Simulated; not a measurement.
**BP (F-43m): C_P, q = +1**

Aim: the structure, spin and electronic states of C_P in BP (F-43m) with charge +1. The model is a cell of 54 host atoms with 1 P taken out and 1 C put in.

Program: an electronic-structure code. Level of theory: plane-wave PAW DFT, r2SCAN; relaxation and single points of a defect supercell at fixed charge in a uniform background. Results are calculated unless marked as measured.

## Step 1: Set-up

The cell holds 54 atoms: 27 B, 26 P and 1 C. Cell: a = 9.623 Å, b = 9.623 Å, c = 9.623 Å, α = 60.0°, β = 60.0°, γ = 60.0°. It derives from BP (space group F-43m). Nearest the centre at fractional (0.250, 0.583, 0.583): C10 at 0.00 Å, B35 at 1.96 Å, B29 at 1.96 Å, B17 at 1.96 Å, B33 at 1.96 Å, P28 at 3.21 Å, P14 at 3.21 Å, P6 at 3.21 Å. The cell carries charge +1.

As a file:

```xyz
54
Lattice="0.0000 6.8046 6.8046 6.8046 0.0000 6.8046 6.8046 6.8046 0.0000" Properties=species:S:1:pos:R:3 pbc="T T T"
B     0.0000    0.0000    0.0000
P     3.4023    3.4023    3.4023
B     2.2682    2.2682    0.0000
P     5.6705    5.6705    3.4023
B     4.5364    4.5364    0.0000
P     7.9386    7.9386    3.4023
B     2.2682    0.0000    2.2682
P     5.6705    3.4023    5.6705
B     4.5364    2.2682    2.2682
C     7.9386    5.6705    5.6705
B     6.8046    4.5364    2.2682
P    10.2068    7.9386    5.6705
B     4.5364    0.0000    4.5364
P     7.9386    3.4023    7.9386
B     6.8046    2.2682    4.5364
P    10.2068    5.6705    7.9386
B     9.0727    4.5364    4.5364
P    12.4750    7.9386    7.9386
B     0.0000    2.2682    2.2682
P     3.4023    5.6705    5.6705
B     2.2682    4.5364    2.2682
P     5.6705    7.9386    5.6705
B     4.5364    6.8046    2.2682
P     7.9386   10.2068    5.6705
B     2.2682    2.2682    4.5364
P     5.6705    5.6705    7.9386
B     4.5364    4.5364    4.5364
P     7.9386    7.9386    7.9386
B     6.8046    6.8046    4.5364
P    10.2068   10.2068    7.9386
B     4.5364    2.2682    6.8046
P     7.9386    5.6705   10.2068
B     6.8046    4.5364    6.8046
P    10.2068    7.9386   10.2068
B     9.0727    6.8046    6.8046
P    12.4750   10.2068   10.2068
B     0.0000    4.5364    4.5364
P     3.4023    7.9386    7.9386
B     2.2682    6.8046    4.5364
P     5.6705   10.2068    7.9386
B     4.5364    9.0727    4.5364
P     7.9386   12.4750    7.9386
B     2.2682    4.5364    6.8046
P     5.6705    7.9386   10.2068
B     4.5364    6.8046    6.8046
P     7.9386   10.2068   10.2068
B     6.8046    9.0727    6.8046
P    10.2068   12.4750   10.2068
B     4.5364    4.5364    9.0727
P     7.9386    7.9386   12.4750
B     6.8046    6.8046    9.0727
P    10.2068   10.2068   12.4750
B     9.0727    9.0727    9.0727
P    12.4750   12.4750   12.4750
```

The host's dielectric constants go in as inputs: 9.31 for the electrons alone, 9.42 with the ions, computed on the host (DFPT, PBEsol, on the r2SCAN cell), and a cell off the functional's own equilibrium shifts the ionic part.

The cell's shortest repeat is 9.6 Å.

## Step 2: Geometry, r2SCAN

Random displacements of about 0.05 Å break the site symmetry at the start, so that the relaxation can reach a distorted minimum if there is one. Forces are taken on a 2×2×2 shifted mesh. The cell holds 1 electron fewer than the neutral one, with a uniform background that keeps it neutral on the whole.

qp1.relax/input.yaml reads:

```yaml
crystal:
  lattice:
    - [0.0, 2.26818541, 2.26818541]
    - [2.26818541, 0.0, 2.26818541]
    - [2.26818541, 2.26818541, 0.0]
  atoms:
    - { symbol: B, position: [0.0, 0.0, 0.0] }
    - { symbol: P, position: [0.75, 0.75, 0.75] }
  supercell: [3, 3, 3]
  defects: [{ substitution: { at: 9, symbol: C } }]
total_charge: 1
basis:
  ecutwfc: 500
  xc_grid: 2
hamiltonian:
  xc: r2scan
  pseudopotentials: { kind: paw, paw: { folder: soft_1 } }
kpoints:
  mp_grid: { grid: [2, 2, 2], shift: [0.5, 0.5, 0.5] }
scf:
  occupations: { method: fixed }
  max_iter: 100
output:
  forces: true
  charged_corrections: { epsilon: 9.31, static_epsilon: 9.42 }
relax:
  f_tol: 0.02
  max_steps: 80
  random_displacement: { amplitude: 0.05, seed: 2480 }
checkpoint:
  write: "../qp1.relax.run"
  compress: false
  write_wavefunctions: true
  write_every: 100000
```

Launch:

```
$ dft run input.yaml --threads 4 --pin off --max-ram 7536MiB --backend cpu --events-out ev --progress --plain --runs-dir out
```

Numbers of over 12 decimals in the logs are rounded to 6 here.

The program printed:

```text
[... repeated set-up lines and file paths are left out, and long positions are rounded to six places ...]
Engine: dft, aarch64-unknown-linux-gnu
Pseudopotentials: kind: paw
Pseudopotential: B, paw, valence charge 3, recommended cutoff 500 eV (meta_gga), soft_1/B.paw
Pseudopotential: P, paw, valence charge 5, recommended cutoff 500 eV (meta_gga), soft_1/P.paw
Pseudopotential: C, paw, valence charge 4, recommended cutoff 500 eV (meta_gga), soft_1/C.paw
Functional definition: r2SCAN
  parameter k0 = 0.174
  parameter k1 = 0.065
  parameter a1 = 4.9479
  exchange = r2scan_x(k0 = k0, k1 = k1, a1 = a1)
  correlation = r2scan_c
Crystal: 54 atoms, lattice volume = 630.129 Å³
Basis set: ecut = 500 eV, 16049 PW (Γ), exchange–correlation on 144×144×144 points (8 copies of the dense FFT grid, shifted against one another)
Bands: 161, of which v1, the nominal top of the filled ones, is band 107 counted from 1 (106 counted from 0)
Symmetry: 1 space group operations
k-points: 4 of 8 (time reversal used)
Non-local potential: B, projectors of the file, l = 0: 2, l = 1: 2, l = 2: 1
Non-local potential: P, projectors of the file, l = 0: 2, l = 1: 2, l = 2: 1
Non-local potential: C, projectors of the file, l = 0: 2, l = 1: 2, l = 2: 1
PAW form: soft (Blöchl's): semilocal exchange-correlation on the pseudo side does not see the compensation charge
PAW frozen core: B, regenerated for the run's functional (the file was generated under x = pbe(κ = 0.804, μ = 0.219515), c = pbe(β = 0.066725))
PAW frozen core: P, regenerated for the run's functional (the file was generated under x = pbe(κ = 0.804, μ = 0.219515), c = pbe(β = 0.066725))
PAW frozen core: C, regenerated for the run's functional (the file was generated under x = pbe(κ = 0.804, μ = 0.219515), c = pbe(β = 0.066725))
PAW one-centre angular grid: B, 302 points (default); XC on 223 of its mesh's 2233 points in the sphere
PAW one-centre angular grid: P, 302 points (default); XC on 160 Gauss nodes
PAW one-centre angular grid: C, 302 points (default); XC on 219 of its mesh's 2255 points in the sphere
Initial density: superposition of atomic densities (chi_scale 0.1, normalization cell, long waves kept (reshape's long-wave potential 0.09 eV rms))
Initial wavefunctions: pseudopotential atomic-orbital guess
Functional: x = r2scan, c = r2scan; τ floored in thin density (d = 2e-4 eV/Å³)
SCF iter   1: F=—  HF=-24255.791191 eV  |F-HF|=—  |Δ(HF+E_count)|=         —  Δρ=8.38e-2  dr2=4.73e1  dr2_τ=5.38e0  ethr=3.10e-3  ⟨swp⟩=5.0  Hψ=2289  notcnv=0  defer=203
preconditioner: auto → Resta (q_TF=auto, 2.279 Å⁻¹)  ε∞=4.5  [insulator: Δε(μ)=0.093 eV  Ē_g=11.625 eV  n_scr=136 (ndim 8)  ℏωp=21.6 eV  f_vac=0.000  ε∞_Penn≈4.5]
SCF iter   2: F=—  HF=-24247.031702 eV  |F-HF|=—  |Δ(HF+E_count)|=    8.76e0  Δρ=4.20e-2  dr2=1.06e1  dr2_τ=2.22e-1  ethr=3.10e-3  ⟨swp⟩=3.0  Hψ=1122  notcnv=0  defer=206
SCF iter   3: F=—  HF=-24246.024723 eV  |F-HF|=—  |Δ(HF+E_count)|=    1.01e0  Δρ=8.32e-3  dr2=4.97e-1  dr2_τ=2.09e-2  ethr=3.10e-3  ⟨swp⟩=3.0  Hψ=902  notcnv=0  defer=204
SCF iter   4: F=—  HF=-24246.065698 eV  |F-HF|=—  |Δ(HF+E_count)|=   4.10e-2  Δρ=3.10e-3  dr2=1.38e-1  dr2_τ=8.70e-3  ethr=2.32e-4  ⟨swp⟩=2.2  Hψ=795  notcnv=0  defer=208
SCF iter   5: F=—  HF=-24246.048553 eV  |F-HF|=—  |Δ(HF+E_count)|=   1.71e-2  Δρ=1.13e-3  dr2=6.01e-3  dr2_τ=5.49e-4  ethr=6.47e-5  ⟨swp⟩=3.0  Hψ=957  notcnv=0  defer=208
SCF iter   6: F=—  HF=-24246.050584 eV  |F-HF|=—  |Δ(HF+E_count)|=   2.03e-3  Δρ=2.00e-4  dr2=2.86e-4  dr2_τ=2.29e-5  ethr=2.81e-6  ⟨swp⟩=2.0  Hψ=865  notcnv=0  defer=208
SCF iter   7: F=—  HF=-24246.050652 eV  |F-HF|=—  |Δ(HF+E_count)|=   6.86e-5  Δρ=5.16e-5  dr2=1.73e-5  dr2_τ=1.02e-6  ethr=1.34e-7  ⟨swp⟩=2.0  Hψ=882  notcnv=0  defer=208
SCF iter   8: F=-24246.050652 eV  HF=-24246.050652 eV  |F-HF|=8.21e-8  |Δ(HF+E_count)|=   2.94e-7  Δρ=7.15e-6  dr2=2.75e-7  dr2_τ=6.20e-8  ethr=4.67e-9  ⟨swp⟩=5.0  Hψ=2115  notcnv=0
SCF 1 converged in 8 iterations: F = -24246.050652 eV  dr2 = 2.75e-7
  greatest PAW one-centre occupation: 0.766 electrons in one spin orbital (limit 2), on the P atom at site 39 (counted from 0), in its partial waves of l = 0
relax step   1: F+E_penalty+E_count = -24246.05065200 eV  Δ(F+E_penalty+E_count) = +0.000e0 eV  max|allowed force component| = 2.471e0 eV/Å  Δτ_max = 0.0000 Å  (8 SCF iters, dr2 threshold 1.00e-5 eV, accepted)
[... the SCF cycles and remarks between the steps are left out from here to the last step ...]
relax step   2: F+E_penalty+E_count = -24248.23263828 eV  Δ(F+E_penalty+E_count) = -2.182e0 eV  max|allowed force component| = 1.139e0 eV/Å  Δτ_max = 0.1531 Å  (6 SCF iters, dr2 threshold 1.00e-4 eV, accepted)
relax step   3: F+E_penalty+E_count = -24248.77491050 eV  Δ(F+E_penalty+E_count) = -5.423e-1 eV  max|allowed force component| = 2.351e-1 eV/Å  Δτ_max = 0.1063 Å  (5 SCF iters, dr2 threshold 8.11e-5 eV, accepted)
relax step   4: F+E_penalty+E_count = -24248.79584690 eV  Δ(F+E_penalty+E_count) = -2.094e-2 eV  max|allowed force component| = 4.692e-2 eV/Å  Δτ_max = 0.0153 Å  (5 SCF iters, dr2 threshold 3.46e-6 eV, accepted)
relax step   5: F+E_penalty+E_count = -24248.79684347 eV  Δ(F+E_penalty+E_count) = -9.966e-4 eV  max|allowed force component| = 1.647e-2 eV/Å  Δτ_max = 0.0037 Å  (5 SCF iters, accepted)
relax step   6: F+E_penalty+E_count = -24248.79690600 eV  Δ(F+E_penalty+E_count) = -6.253e-5 eV  max|allowed force component| = 8.632e-3 eV/Å  Δτ_max = 0.0008 Å  (4 SCF iters, accepted)
relax step   7: F+E_penalty+E_count = -24248.79693649 eV  Δ(F+E_penalty+E_count) = -3.049e-5 eV  max|allowed force component| = 5.539e-3 eV/Å  Δτ_max = 0.0008 Å  (3 SCF iters, accepted)
relax step   8: F+E_penalty+E_count = -24248.79700683 eV  Δ(F+E_penalty+E_count) = -7.034e-5 eV  max|allowed force component| = 9.668e-3 eV/Å  Δτ_max = 0.0019 Å  (4 SCF iters, accepted)
relax step   9: F+E_penalty+E_count = -24248.79703906 eV  Δ(F+E_penalty+E_count) = -3.223e-5 eV  max|allowed force component| = 3.323e-2 eV/Å  Δτ_max = 0.0046 Å  (5 SCF iters, accepted)
relax step  10: F+E_penalty+E_count = -24248.79716087 eV  Δ(F+E_penalty+E_count) = -1.218e-4 eV  max|allowed force component| = 1.245e-2 eV/Å  Δτ_max = 0.0020 Å  (3 SCF iters, dr2 threshold 1.10e-6 eV, accepted)
relax step  11: F+E_penalty+E_count = -24248.79716092 eV  Δ(F+E_penalty+E_count) = -4.755e-8 eV  max|allowed force component| = 1.248e-2 eV/Å  Δτ_max = 0.0000 Å  (2 SCF iters, accepted)
relax step  12: F+E_penalty+E_count = -24248.79726590 eV  Δ(F+E_penalty+E_count) = -1.050e-4 eV  max|allowed force component| = 7.150e-3 eV/Å  Δτ_max = 0.0008 Å  (4 SCF iters, accepted)
SCF iter   1: F=—  HF=-24248.797691 eV  |F-HF|=—  |Δ(HF+E_count)|=         —  Δρ=4.43e-4  dr2=9.89e-4  dr2_τ=2.28e-4  ethr=4.86e-6  ⟨swp⟩=5.0  Hψ=1284  notcnv=0  defer=208
SCF iter   2: F=—  HF=-24248.797602 eV  |F-HF|=—  |Δ(HF+E_count)|=   8.92e-5  Δρ=2.39e-4  dr2=2.65e-4  dr2_τ=1.33e-6  ethr=4.62e-7  ⟨swp⟩=1.2  Hψ=677  notcnv=0  defer=207
SCF iter   3: F=—  HF=-24248.797543 eV  |F-HF|=—  |Δ(HF+E_count)|=   5.84e-5  Δρ=1.71e-5  dr2=1.72e-6  dr2_τ=1.52e-7  ethr=1.24e-7  ⟨swp⟩=2.2  Hψ=771  notcnv=0  defer=189
SCF iter   4: F=—  HF=-24248.797336 eV  |F-HF|=—  |Δ(HF+E_count)|=   2.07e-4  Δρ=5.81e-6  dr2=1.30e-7  dr2_τ=7.06e-9  ethr=4.67e-11  ⟨swp⟩=6.0  Hψ=2489  notcnv=0
SCF iter   5: F=-24248.797336 eV  HF=-24248.797336 eV  |F-HF|=3.09e-9  |Δ(HF+E_count)|=   5.68e-8  Δρ=1.51e-6  dr2=1.36e-8  dr2_τ=1.01e-9  ethr=4.67e-11  ⟨swp⟩=4.8  Hψ=1842  notcnv=0
SCF 13 converged in 5 iterations: F = -24248.797336 eV  dr2 = 1.36e-8
relax step  13: F+E_penalty+E_count = -24248.79733630 eV  Δ(F+E_penalty+E_count) = -7.040e-5 eV  max|allowed force component| = 8.853e-3 eV/Å  Δτ_max = 0.0033 Å  (5 SCF iters, accepted)
NSCF: frozen V_eff on 4 k-points
the band table was solved once a step of the walk had ended and its energy, with any forces and stress, was formed, with the checks that follow a solve (3963 applications of the Hamiltonian). They found nothing against the state; [...]
iter 1 solved again at ethr=6.38e-12 eV; its pass at ethr=3.10e-3 eV (dr2=1.37e-8 eV) is discarded
SCF iter   1: F=—  HF=-24248.797336 eV  |F-HF|=—  |Δ(HF+E_count)|=         —  Δρ=1.51e-6  dr2=1.37e-8  dr2_τ=1.01e-9  ethr=6.38e-12  ⟨swp⟩=1.0  Hψ=1800  notcnv=0
SCF iter   2: F=-24248.797336 eV  HF=-24248.797336 eV  |F-HF|=1.19e-9  |Δ(HF+E_count)|=  8.51e-10  Δρ=7.99e-7  dr2=2.40e-9  dr2_τ=1.12e-10  ethr=6.38e-12  ⟨swp⟩=3.0  Hψ=1462  notcnv=0
SCF 14 converged in 2 iterations: F = -24248.797336 eV  dr2 = 2.40e-9
NSCF: frozen V_eff on 4 k-points
the band table was solved once a step of the walk had ended and its energy, with any forces and stress, was formed, with the checks that follow a solve (2467 applications of the Hamiltonian). They found nothing against the state; [...]
SCF converged after 2 iterations
Free energy (F): -24248.797336 eV
Harris-Foulkes:  -24248.797336 eV  (|F-HF|=1.19e-9)
Internal energy: -24248.797336 eV  (E = F + TS)
E sigma→0 (E₀):  -24248.797336 eV
Fermi energy:    8.905333 eV
--- Per-component energies (eV) ---
  E_band       = 470.756203
  E_kinetic    = 3224.181892
  E_local      = -1689.445618  (includes V_loc(G=0)·N_el)
  E_nonlocal   = 1038.778370
  E_hartree    = 473.931734
  E_xc         = -2696.109140
  E_vxc        = -2909.270681  (∫ρ·V_xc dr)
  E_paw        = -16965.017769  (= ΣΔE_a)
  E_vpaw       = -273.956259  (= ΣTr[D̂ρ^β])
  E_aug_tail   = 0.000008  (compensation charges beyond the density's cutoff)
  E_vtau       = 132.604977  (kinetic-family band-sum trace: ∫τ·v_τ [+ j·A + Jᵃ·Aᵃ] dr)
  E_ewald      = -7632.232201
  E_core_change = -2.884612  (= ΣΔE_core)
  E_smearing   = -0.000000  (= −TS)
  E_closure    = 0.000000  (closes the sum)
  E_deformation_potential = 16.054587  (in the stress; not in F)
  Σ components = -24248.797336   (vs F -24248.797336, Δ=0.00e0)
--- Forces (eV/Å), atoms counted from 1 ---
  atom   1  B      0.00079159    -0.00272141     0.00149014
  atom   2  P     -0.00122111     0.00410369    -0.00170325
  [... 5 atoms left out ...]
  atom   8  P     -0.00243920     0.00300407    -0.00210718
  [... 1 atom left out ...]
  atom  10  C     -0.00494059     0.00884901    -0.00541867
  [... 3 atoms left out ...]
  atom  14  P     -0.00449227     0.00363076    -0.00314497
  [... 1 atom left out ...]
  atom  16  P     -0.00253145     0.00549910    -0.00463776
  atom  17  B      0.00292439    -0.00727678     0.00343707
  [... 4 atoms left out ...]
  atom  22  P     -0.00227376     0.00506988    -0.00211745
  [... 3 atoms left out ...]
  atom  26  P     -0.00348370     0.00529861    -0.00089502
  [... 2 atoms left out ...]
  atom  29  B      0.00389588    -0.00680693     0.00424852
  [... 3 atoms left out ...]
  atom  33  B      0.00346750    -0.00695640     0.00253733
  [... 1 atom left out ...]
  atom  35  B      0.00395960    -0.00632710     0.00396274
  [... 19 atoms left out ...]
  max |Σ_I F_I| component: 1.11e-3 eV/Å
--- Charged-cell corrections in eV (Makov–Payne, q = +1.000 e, ε = 9.420) ---
  F (periodic)     = -24248.797336  (uncorrected; the corrections below are reported, never added to it)
  E_corr1          = +0.257494  (monopole, q²α_M/2εL)
  F Makov-Payne    = -24248.539842  (F + E_corr1; no measured alignment; for a localised charge, not one spread in a band: unchecked)
  no potential alignment in this run, which stands beside a crystal: run the host's input off dft write-host-input, and read the two finished runs by dft place-levels (neither reads a slab, a wire or a sheet, whose cell leaves a vacuum)
--- Band table (eV) ---
  k-point 0: bands = ["-7.0348", "-6.0064", "-5.3658", "-5.3531", [... 153 left out ...] "15.0003", "15.0271", "15.5518", "15.5663"]
  k-point 1: bands = ["-6.6905", "-6.3416", "-5.9996", "-5.6663", [... 153 left out ...] "15.3622", "15.4241", "15.5660", "15.5870"]
  [... further k-points left out ...]
--- Relaxed structure (13 steps of the walk, 13 accepted, 0 SCFs on fresh bases) ---
  F+E_penalty+E_count = -24248.79733630 eV   max|allowed force component| = 8.853e-3 eV/Å
  atoms:
    - { symbol: B, position: [8.777998140698147e-5, -0.000367, -0.000132] }
    - { symbol: P, position: [0.250066, 0.251180, 0.250096] }
    [... 5 atoms left out ...]
    - { symbol: P, position: [0.250061, 0.584121, 0.254934] }
    [... 1 atom left out ...]
    - { symbol: C, position: [0.250324, 0.586261, 0.583539] }
    [... 3 atoms left out ...]
    - { symbol: P, position: [0.250191, 0.913995, 0.253962] }
    [... 1 atom left out ...]
    - { symbol: P, position: [0.249957, 0.914439, 0.583207] }
    - { symbol: B, position: [0.030184, 0.655613, 0.656649] }
    [... 4 atoms left out ...]
    - { symbol: P, position: [0.579538, 0.255267, 0.583279] }
    [... 3 atoms left out ...]
    - { symbol: P, position: [0.579706, 0.584223, 0.254286] }
    [... 2 atoms left out ...]
    - { symbol: B, position: [0.323230, 0.362280, 0.656543] }
    [... 3 atoms left out ...]
    - { symbol: B, position: [0.323345, 0.655621, 0.363493] }
    [... 1 atom left out ...]
    - { symbol: B, position: [0.323052, 0.655740, 0.656349] }
    [... 19 atoms left out ...]
```

Elapsed: 4.2 min, on 4 threads of Arm Neoverse V1, shared host; peak memory 3 GiB; 16 min of CPU time.

The steps of the relaxation:

| step | energy less that of the first step (eV) | largest force component (eV/Å) |
| --- | --- | --- |
| 1 | 0.0000 | 2.4708 |
| 2 | -2.1820 | 1.1392 |
| 3 | -2.7243 | 0.2351 |
| 4 | -2.7452 | 0.0469 |
| 5 | -2.7462 | 0.0165 |
| 6 | -2.7463 | 0.0086 |
| 7 | -2.7463 | 0.0055 |
| 8 | -2.7464 | 0.0097 |
| 9 | -2.7464 | 0.0332 |
| 10 | -2.7465 | 0.0124 |
| 11 | -2.7465 | 0.0125 |
| 12 | -2.7466 | 0.0072 |
| 13 | -2.7467 | 0.0089 |

The atoms that moved most (Å, from the sites as typed, ahead of the random displacement, the mean shift of all atoms taken out):

| atom | dx | dy | dz | length |
| --- | --- | --- | --- | --- |
| B35 | -0.147 | -0.141 | -0.147 | 0.251 |
| B33 | 0.128 | 0.137 | -0.146 | 0.237 |
| B17 | -0.146 | 0.137 | 0.128 | 0.237 |
| B29 | 0.126 | -0.138 | 0.126 | 0.225 |
| P4 | 0.037 | -0.002 | 0.037 | 0.053 |
| P46 | 0.003 | 0.033 | 0.037 | 0.050 |
| P8 | 0.037 | 0.034 | 0.003 | 0.050 |
| P6 | 0.007 | -0.027 | 0.034 | 0.044 |

The largest force component ends at 0.0089 eV/Å, within the tolerance of 0.02 eV/Å. The energy fell by 2.75 eV, counted from the randomly displaced start.

Neighbours of C10 at the end:

| atom | distance (Å) |
| --- | --- |
| B35 | 1.690 |
| B33 | 1.729 |
| B17 | 1.730 |
| B29 | 1.760 |
| P16 | 3.155 |
| P28 | 3.159 |
| P12 | 3.159 |
| P14 | 3.163 |
| P52 | 3.163 |
| P26 | 3.169 |
| P48 | 3.169 |
| P8 | 3.174 |
| P46 | 3.174 |
| P22 | 3.177 |
| P6 | 3.177 |
| P4 | 3.182 |

(Continued in part 2 of 2.)

[Logs are printed without paths, hosts, clocks, repeated set-up lines and the standing remarks that a program may print on its own settings, such as how far it seeks lower states.]

[Hosts, paths, dates, database ids (printed as entryN), source tags and the programs' standing remarks are cut or masked in the printed files.]

[A defect's name tells the site on which it was built; relaxed atoms can leave that site.]

[For some hosts the program warned that the k-mesh of the response run may be too coarse for force constants and the static dielectric constant; such warnings are not shown here.]
